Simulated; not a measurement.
# AlPO4 (P3_121): the host for defect calculations, part 3 of 3

Aim: the runs on the perfect crystal AlPO4 (P3_121) that a defect calculation needs first.

Plane-wave PAW DFT, LDA; single point of the host's primitive cell on a dense mesh (the session's first sound run).

So far: The structure; Primitive cell on a dense mesh; Self-consistent run; Defect free supercell relaxed from its symmetric sites.

## (5) Defect free supercell relaxed from displaced atoms

This step: plane-wave PAW DFT, LDA; relaxation of the defect-free supercell from random displacements, a test of the host's stability.

Contents of pristine.rattled/input.yaml:

```yaml
crystal:
  lattice:
    - [14.6565199487, 8.56e-08, 0.0]
    - [-9.89e-08, 16.9238914756, 0.0]
    - [0.0, 0.0, 10.8476366145]
  atoms:
    - { symbol: Al, position: [0.1538190875, 0.0, 0.3333333333] }
    - { symbol: Al, position: [0.3204857542, 0.25, 0.3333333333] }
    - { symbol: Al, position: [0.0897571229, 0.3653643156, 0.6666666667] }
    - { symbol: Al, position: [0.2564237896, 0.1153643156, 0.6666666667] }
    - { symbol: Al, position: [0.0897571229, 0.1346356844, 0.0] }
    - { symbol: Al, position: [0.2564237896, 0.3846356844, 0.0] }
    - { symbol: P, position: [0.153520982, 0.0, 0.8333333333] }
    - { symbol: P, position: [0.3201876487, 0.25, 0.8333333333] }
    - { symbol: P, position: [0.0899061757, 0.3651407365, 0.1666666667] }
    - { symbol: P, position: [0.2565728423, 0.1151407365, 0.1666666667] }
    - { symbol: P, position: [0.0899061757, 0.1348592635, 0.5] }
    - { symbol: P, position: [0.2565728423, 0.3848592635, 0.5] }
    - { symbol: O, position: [0.0202809073, 0.1027389202, 0.1197085146] }
    - { symbol: O, position: [0.186947574, 0.3527389202, 0.1197085146] }
    - { symbol: O, position: [0.0537872928, 0.2138412204, 0.4530418479] }
    - { symbol: O, position: [0.2204539594, 0.4638412204, 0.4530418479] }
    - { symbol: O, position: [0.0925984666, 0.4334198594, 0.7863751813] }
    - { symbol: O, position: [0.2592651332, 0.1834198594, 0.7863751813] }
    - { symbol: O, position: [0.0202809073, 0.3972610798, 0.5469581521] }
    - { symbol: O, position: [0.186947574, 0.1472610798, 0.5469581521] }
    - { symbol: O, position: [0.0537872928, 0.2861587796, 0.2136248187] }
    - { symbol: O, position: [0.2204539594, 0.0361587796, 0.2136248187] }
    - { symbol: O, position: [0.0925984666, 0.0665801406, 0.8802914854] }
    - { symbol: O, position: [0.2592651332, 0.3165801406, 0.8802914854] }
    - { symbol: O, position: [0.0881551833, 0.07526328, 0.3942738334] }
    - { symbol: O, position: [0.25482185, 0.32526328, 0.3942738334] }
    - { symbol: O, position: [0.047325795, 0.2784847475, 0.7276071667] }
    - { symbol: O, position: [0.2139924617, 0.0284847475, 0.7276071667] }
    - { symbol: O, position: [0.0311856883, 0.3962519725, 0.0609405] }
    - { symbol: O, position: [0.197852355, 0.1462519725, 0.0609405] }
[... 180 atom lines left out ...]
    - { symbol: O, position: [0.75482185, 0.92473672, 0.2723928333] }
    - { symbol: O, position: [0.9214885167, 0.67473672, 0.2723928333] }
    - { symbol: O, position: [0.7139924617, 0.7215152525, 0.9390595] }
    - { symbol: O, position: [0.8806591284, 0.9715152525, 0.9390595] }
    - { symbol: O, position: [0.697852355, 0.6037480275, 0.6057261666] }
    - { symbol: O, position: [0.8645190217, 0.8537480275, 0.6057261666] }
basis:
  ecutwfc: 420
  xc_grid: 2
hamiltonian:
  xc: lda
kpoints:
  mp_grid: { grid: [1, 1, 1] }
scf:
  occupations: { method: fermi_dirac, width: 0.01 }
  max_iter: 80
output:
  forces: true
relax:
  f_tol: 0.01
  max_steps: 120
  random_displacement: { amplitude: 0.08, seed: 57 }
checkpoint:
  write: "../pristine.rattled.run"
  compress: false
  write_wavefunctions: false
  write_every: 100000
```

The run is started by

```
$ dft run input.yaml --threads 4 --pin off --max-ram 15073MiB --backend cpu --events-out ev --progress --plain --runs-dir out
```

Numbers of over 12 decimals in the logs are rounded to 6 here.

What it wrote:

```text
[...]
Crystal: 216 atoms, lattice volume = 2690.706 Å³
Basis set: ecut = 420 eV, 52641 PW (Γ), exchange–correlation on 200×240×150 points (8 copies of the dense FFT grid, shifted against one another)
Bands: 792, of which v1, the nominal top of the filled ones, is band 576 counted from 1 (575 counted from 0)
Symmetry: 1 space group operations
k-points: 1
[...]
SCF iter   1: F=—  HF=-124751.941437 eV  |F-HF|=—  |Δ(HF+E_count)|=         —  Δρ=1.34e-2  dr2=4.38e0  ethr=1.77e-3  ⟨swp⟩=6.0  Hψ=3828  notcnv=0  defer=205
[...]
SCF iter   8: F=-124750.607052 eV  HF=-124750.607052 eV  |F-HF|=5.00e-8  |Δ(HF+E_count)|=   3.73e-6  Δρ=6.49e-6  dr2=7.86e-7  ethr=2.17e-10  ⟨swp⟩=3.0  Hψ=2816  notcnv=0
SCF 1 converged in 8 iterations: F = -124750.607052 eV  dr2 = 7.86e-7
[...]
relax step   1: F+E_penalty+E_count = -124750.60705173 eV  Δ(F+E_penalty+E_count) = +0.000e0 eV  max|allowed force component| = 9.462e0 eV/Å  Δτ_max = 0.0000 Å  (8 SCF iters, dr2 threshold 2.50e-6 eV, accepted)
[... the SCF cycles and remarks between the steps are left out from here to the last step ...]
relax step   2: F+E_penalty+E_count = -124764.66113160 eV  Δ(F+E_penalty+E_count) = -1.405e1 eV  max|allowed force component| = 5.613e0 eV/Å  Δτ_max = 0.0701 Å  (7 SCF iters, dr2 threshold 1.00e-4 eV, accepted)
relax step   3: F+E_penalty+E_count = -124774.59250305 eV  Δ(F+E_penalty+E_count) = -9.931e0 eV  max|allowed force component| = 1.850e-1 eV/Å  Δτ_max = 0.1136 Å  (7 SCF iters, dr2 threshold 1.00e-4 eV, accepted)
relax step   4: F+E_penalty+E_count = -124774.63956897 eV  Δ(F+E_penalty+E_count) = -4.707e-2 eV  max|allowed force component| = 8.820e-3 eV/Å  Δτ_max = 0.0455 Å  (7 SCF iters, dr2 threshold 2.14e-6 eV, accepted)
[...]
SCF iter   3: F=-124774.639569 eV  HF=-124774.639569 eV  |F-HF|=2.46e-8  |Δ(HF+E_count)|=   2.88e-8  Δρ=1.37e-6  dr2=5.12e-8  ethr=8.68e-12  ⟨swp⟩=4.0  Hψ=1892  notcnv=0
SCF 5 converged in 3 iterations: F = -124774.639569 eV  dr2 = 5.12e-8
relax step   5: F+E_penalty+E_count = -124774.63956905 eV  Δ(F+E_penalty+E_count) = -8.059e-8 eV  max|allowed force component| = 8.818e-3 eV/Å  Δτ_max = 0.0000 Å  (3 SCF iters, accepted)
SCF converged after 3 iterations
Free energy (F): -124774.639569 eV
[...]
Internal energy: -124774.639569 eV  (E = F + TS)
E sigma→0 (E₀):  -124774.639569 eV
Fermi energy:    5.133467 eV
[...]
--- Forces (eV/Å), atoms counted from 1 ---
  atom   1  Al    -0.00342840     0.00332704    -0.00033869
  atom   2  Al    -0.00006667    -0.00489664    -0.00082972
  atom   3  Al    -0.00538751    -0.00503369    -0.00235006
  atom   4  Al    -0.00025528    -0.00467051    -0.00196035
  atom   5  Al    -0.00051877    -0.00554551    -0.00000543
  atom   6  Al     0.00380318    -0.00712025    -0.00390164
  atom   7  P      0.00172706    -0.00059616    -0.00211625
  atom   8  P      0.00033292    -0.00164689    -0.00157768
  atom   9  P     -0.00049906    -0.00680603     0.00028861
  atom  10  P     -0.00078102    -0.00326266     0.00106236
  atom  11  P     -0.00020053    -0.00077170     0.00548915
  atom  12  P      0.00142951    -0.00484100    -0.00079311
  atom  13  O      0.00373249    -0.00376580     0.00217246
  atom  14  O      0.00424507     0.00111059    -0.00148338
  atom  15  O      0.00048221     0.00425608    -0.00349934
  atom  16  O     -0.00170403     0.00167267     0.00010554
  atom  17  O      0.00114449     0.00346834     0.00017736
  atom  18  O     -0.00171851     0.00201498    -0.00216142
  atom  19  O      0.00346181     0.00350212     0.00331938
  atom  20  O      0.00139378     0.00294434    -0.00101952
  atom  21  O      0.00633215     0.00742631    -0.00679362
  atom  22  O      0.00037519     0.00158566     0.00438095
  atom  23  O     -0.00218492    -0.00065019     0.00078545
  atom  24  O     -0.00243370     0.00318544     0.00126420
  atom  25  O     -0.00107038    -0.00307286    -0.00053237
  atom  26  O     -0.00014435     0.00236843    -0.00180211
  atom  27  O      0.00246972     0.00598434    -0.00501373
  atom  28  O     -0.00078941    -0.00003671     0.00082517
  atom  29  O     -0.00180033     0.00396314     0.00186915
  atom  30  O      0.00140058     0.00219733     0.00112743
  atom  31  O      0.00130720     0.00881783     0.00677981
  atom  32  O      0.00057283     0.00441818     0.00470059
  atom  33  O      0.00161271     0.00224417     0.00329670
  atom  34  O      0.00179721     0.00576098     0.00025929
  atom  35  O     -0.00259153    -0.00015295    -0.00187595
  atom  36  O      0.00344470     0.00021392     0.00079551
  atom  37  Al    -0.00069979    -0.00870960    -0.00080530
  atom  38  Al    -0.00240345     0.00243724     0.00036151
  atom  39  Al    -0.00186244     0.00365983     0.00114083
  atom  40  Al     0.00159396     0.00092361    -0.00130124
[...]
atom 205  O      0.00262491     0.00044561     0.00097956
  atom 206  O      0.00019605    -0.00339522    -0.00177072
  atom 207  O     -0.00339832    -0.00606016    -0.00110022
  atom 208  O      0.00384454    -0.00230620    -0.00205336
  atom 209  O     -0.00556082    -0.00310758    -0.00209804
  atom 210  O      0.00241119    -0.00132487     0.00190960
  atom 211  O      0.00018099    -0.00132934    -0.00208639
  atom 212  O     -0.00011466     0.00120284     0.00233914
  atom 213  O      0.00152139    -0.00027251     0.00073943
  atom 214  O      0.00737836     0.00072407     0.00063667
  atom 215  O     -0.00405220    -0.00703630     0.00458491
  atom 216  O      0.00114807    -0.00000291    -0.00097712
  max |Σ_I F_I| component: 4.31e-5 eV/Å
--- Relaxed structure (5 steps of the walk, 5 accepted, 0 SCFs on fresh bases) ---
  F+E_penalty+E_count = -124774.63956905 eV   max|allowed force component| = 8.818e-3 eV/Å
  atoms:
    - { symbol: Al, position: [0.153791, -0.000112, 0.333412] }
    - { symbol: Al, position: [0.320306, 0.249775, 0.333563] }
    - { symbol: Al, position: [0.089635, 0.365190, 0.666706] }
    - { symbol: Al, position: [0.256525, 0.115349, 0.666986] }
    - { symbol: Al, position: [0.089854, 0.134652, 0.000136] }
    - { symbol: Al, position: [0.256087, 0.384441, 0.000338] }
    - { symbol: P, position: [0.153463, 3.565894577912703e-5, 0.833400] }
    - { symbol: P, position: [0.320235, 0.249947, 0.833808] }
    - { symbol: P, position: [0.089641, 0.364902, 0.166847] }
    - { symbol: P, position: [0.256611, 0.114871, 0.166801] }
    - { symbol: P, position: [0.089989, 0.134779, 0.500274] }
    - { symbol: P, position: [0.256416, 0.384622, 0.500068] }
    - { symbol: O, position: [0.020417, 0.102664, 0.119820] }
    - { symbol: O, position: [0.186682, 0.352364, 0.119981] }
    - { symbol: O, position: [0.053589, 0.213735, 0.453595] }
    - { symbol: O, position: [0.220357, 0.463597, 0.453032] }
    - { symbol: O, position: [0.092360, 0.433326, 0.786285] }
    - { symbol: O, position: [0.259521, 0.183179, 0.786994] }
    - { symbol: O, position: [0.020223, 0.396915, 0.546801] }
    - { symbol: O, position: [0.186964, 0.147333, 0.547391] }
    - { symbol: O, position: [0.053479, 0.286007, 0.214096] }
    - { symbol: O, position: [0.220438, 0.035842, 0.213530] }
    - { symbol: O, position: [0.092634, 0.066718, 0.880236] }
    - { symbol: O, position: [0.259126, 0.316458, 0.880525] }
    - { symbol: O, position: [0.088451, 0.075384, 0.394286] }
    - { symbol: O, position: [0.254489, 0.324941, 0.394460] }
    - { symbol: O, position: [0.047354, 0.278282, 0.727762] }
    - { symbol: O, position: [0.214028, 0.028415, 0.727697] }
    - { symbol: O, position: [0.031003, 0.395867, 0.060946] }
    - { symbol: O, position: [0.197948, 0.146117, 0.061114] }
    - { symbol: O, position: [0.087957, 0.424678, 0.272309] }
    - { symbol: O, position: [0.254854, 0.174335, 0.272705] }
    - { symbol: O, position: [0.047417, 0.221580, 0.939382] }
    - { symbol: O, position: [0.213520, 0.471238, 0.939378] }
    - { symbol: O, position: [0.031327, 0.103365, 0.605851] }
    - { symbol: O, position: [0.197759, 0.353628, 0.605928] }
    - { symbol: Al, position: [0.153764, 0.499844, 0.333340] }
    - { symbol: Al, position: [0.320376, 0.749902, 0.333538] }
    - { symbol: Al, position: [0.089775, 0.865259, 0.666998] }
    - { symbol: Al, position: [0.256429, 0.615211, 0.667036] }
    - { symbol: Al, position: [0.089591, 0.634391, 0.000147] }
    - { symbol: Al, position: [0.256207, 0.884689, 0.000327] }
    - { symbol: P, position: [0.153302, 0.499829, 0.833470] }
    - { symbol: P, position: [0.320071, 0.749973, 0.833655] }
    - { symbol: P, position: [0.089611, 0.865169, 0.166906] }
    - { symbol: P, position: [0.256539, 0.615014, 0.166742] }
    - { symbol: P, position: [0.089958, 0.634708, 0.500085] }
    - { symbol: P, position: [0.256460, 0.884752, 0.500293] }
    - { symbol: O, position: [0.020125, 0.602404, 0.119843] }
    - { symbol: O, position: [0.186666, 0.852868, 0.120000] }
    - { symbol: O, position: [0.054077, 0.713754, 0.453058] }
    - { symbol: O, position: [0.220201, 0.963671, 0.453281] }
    - { symbol: O, position: [0.092484, 0.933478, 0.786492] }
    - { symbol: O, position: [0.259215, 0.683378, 0.786604] }
    - { symbol: O, position: [0.020347, 0.896909, 0.547107] }
    - { symbol: O, position: [0.186970, 0.646963, 0.547208] }
    - { symbol: O, position: [0.053579, 0.786170, 0.213864] }
    - { symbol: O, position: [0.220574, 0.535999, 0.213812] }
    - { symbol: O, position: [0.092367, 0.566431, 0.880328] }
    - { symbol: O, position: [0.259099, 0.816429, 0.880938] }
    - { symbol: O, position: [0.088188, 0.575123, 0.394350] }
    - { symbol: O, position: [0.254693, 0.825093, 0.394674] }
    - { symbol: O, position: [0.047420, 0.778407, 0.728065] }
    - { symbol: O, position: [0.213994, 0.528329, 0.728007] }
[...]
- { symbol: Al, position: [0.487302, -6.197666559382645e-5, 0.333635] }
    - { symbol: Al, position: [0.653976, 0.249674, 0.333536] }
    - { symbol: Al, position: [0.423047, 0.365150, 0.666560] }
    - { symbol: Al, position: [0.589819, 0.115246, 0.666887] }
    - { symbol: Al, position: [0.423096, 0.134696, 0.000307] }
    - { symbol: Al, position: [0.589482, 0.384452, 0.000180] }
    - { symbol: P, position: [0.486520, 0.000167, 0.833489] }
    - { symbol: P, position: [0.653619, 0.249829, 0.833742] }
    - { symbol: P, position: [0.422952, 0.364953, 0.166818] }
    - { symbol: P, position: [0.590040, 0.114822, 0.166782] }
    - { symbol: P, position: [0.423360, 0.134924, 0.500272] }
    - { symbol: P, position: [0.589884, 0.384486, 0.500095] }
[...]
- { symbol: Al, position: [0.487061, 0.499727, 0.333579] }
    - { symbol: Al, position: [0.653294, 0.749974, 0.333263] }
    - { symbol: Al, position: [0.422850, 0.865499, 0.667044] }
    - { symbol: Al, position: [0.589743, 0.615622, 0.666892] }
    - { symbol: Al, position: [0.423106, 0.634502, -1.3448810385954528e-5] }
    - { symbol: Al, position: [0.589556, 0.884944, 0.000269] }
    - { symbol: P, position: [0.486860, 0.499993, 0.833236] }
    - { symbol: P, position: [0.653391, 0.750108, 0.833775] }
    - { symbol: P, position: [0.423038, 0.865265, 0.167007] }
    - { symbol: P, position: [0.589844, 0.614886, 0.166916] }
    - { symbol: P, position: [0.423163, 0.634684, 0.500227] }
    - { symbol: P, position: [0.589685, 0.884622, 0.500361] }
[...]
- { symbol: Al, position: [0.820719, -0.000172, 0.333505] }
    - { symbol: Al, position: [0.986941, 0.249766, 0.333785] }
    - { symbol: Al, position: [0.756358, 0.365242, 0.667000] }
    - { symbol: Al, position: [0.923301, 0.115017, 0.667001] }
    - { symbol: Al, position: [0.756547, 0.134512, 0.000122] }
    - { symbol: Al, position: [0.922938, 0.384471, -0.000167] }
    - { symbol: P, position: [0.820075, -0.000112, 0.833424] }
    - { symbol: P, position: [0.986918, 0.249821, 0.833522] }
    - { symbol: P, position: [0.756399, 0.364964, 0.166803] }
    - { symbol: P, position: [0.923373, 0.114893, 0.166830] }
    - { symbol: P, position: [0.756700, 0.134649, 0.500278] }
    - { symbol: P, position: [0.923078, 0.384669, 0.500142] }
[...]
- { symbol: Al, position: [0.820271, 0.499852, 0.333586] }
    - { symbol: Al, position: [0.987147, 0.749812, 0.333589] }
    - { symbol: Al, position: [0.756386, 0.865250, 0.666838] }
    - { symbol: Al, position: [0.922924, 0.615405, 0.666510] }
    - { symbol: Al, position: [0.756287, 0.634557, 0.000415] }
    - { symbol: Al, position: [0.922772, 0.884393, 0.000243] }
    - { symbol: P, position: [0.820037, 0.500001, 0.833404] }
    - { symbol: P, position: [0.986767, 0.749867, 0.833551] }
    - { symbol: P, position: [0.756177, 0.865248, 0.166759] }
    - { symbol: P, position: [0.923132, 0.614936, 0.166878] }
    - { symbol: P, position: [0.756529, 0.635010, 0.499875] }
    - { symbol: P, position: [0.923272, 0.884627, 0.500251] }
[...]
- { symbol: O, position: [0.754567, 0.575066, 0.394625] }
    - { symbol: O, position: [0.921375, 0.824986, 0.394607] }
    - { symbol: O, position: [0.714132, 0.778474, 0.728258] }
    - { symbol: O, position: [0.880193, 0.528633, 0.727460] }
    - { symbol: O, position: [0.697629, 0.896867, 0.061216] }
    - { symbol: O, position: [0.864420, 0.646188, 0.061225] }
    - { symbol: O, position: [0.754860, 0.924623, 0.272793] }
    - { symbol: O, position: [0.921555, 0.674506, 0.272641] }
    - { symbol: O, position: [0.713622, 0.721379, 0.939584] }
    - { symbol: O, position: [0.880140, 0.971237, 0.939436] }
    - { symbol: O, position: [0.697880, 0.604330, 0.605961] }
    - { symbol: O, position: [0.864528, 0.853664, 0.606064] }
```

Wall time 3.8 min (4 threads of Arm Neoverse V2, shared host); peak memory 4.5 GiB; 15 min of CPU time.

The steps of the relaxation:

| step | energy less that of the first step (eV) | largest force component (eV/Å) |
| --- | --- | --- |
| 1 | 0.0000 | 9.4619 |
| 2 | -14.0541 | 5.6127 |
| 3 | -23.9855 | 0.1850 |
| 4 | -24.0325 | 0.0088 |
| 5 | -24.0325 | 0.0088 |

The atoms that moved most (Å, from the sites as typed, ahead of the random displacement, the mean shift of all atoms taken out):

| atom | dx | dy | dz | length |
| --- | --- | --- | --- | --- |
| O201 | -0.014 | 0.006 | -0.006 | 0.016 |
| O209 | -0.002 | 0.012 | 0.001 | 0.013 |
| O215 | 0.002 | 0.012 | 0.000 | 0.012 |
| O134 | -0.009 | -0.004 | 0.004 | 0.011 |
| O89 | 0.002 | 0.004 | -0.009 | 0.010 |
| O195 | 0.002 | 0.003 | -0.009 | 0.009 |
| O126 | -0.004 | 0.008 | -0.001 | 0.008 |
| O104 | 0.006 | -0.006 | 0.001 | 0.008 |

The relaxation ends 111 meV an atom lower than the displaced start, with a largest force component of 0.0088 eV/Å.

## (6) Summary of results

* supercell relaxed in its symmetry less the displaced and relaxed one: -0.001 eV
* energy an atom at the zone centre alone less that on the dense mesh: 0.000 eV

Step 5: The energy fell by 24.033 eV from the randomly displaced start; against the sites as typed, O201 ends farthest off, by 0.02 Å, once the mean shift is taken out. The displaced cell ends within 0.01 eV of the symmetric one relaxed in its symmetry, so no lower structure shows in this supercell. All at zero temperature.

[Logs are printed without paths, hosts, clocks, repeated set-up lines and the standing remarks that a program may print on its own settings, such as how far it seeks lower states.]

[Hosts, paths, dates, database ids (printed as entryN), source tags and the programs' standing remarks are cut or masked in the printed files.]

[Runs of the host that timed out are not shown.]

[For some hosts the program warned that the k-mesh of the response run may be too coarse for force constants and the static dielectric constant; such warnings are not always shown.]
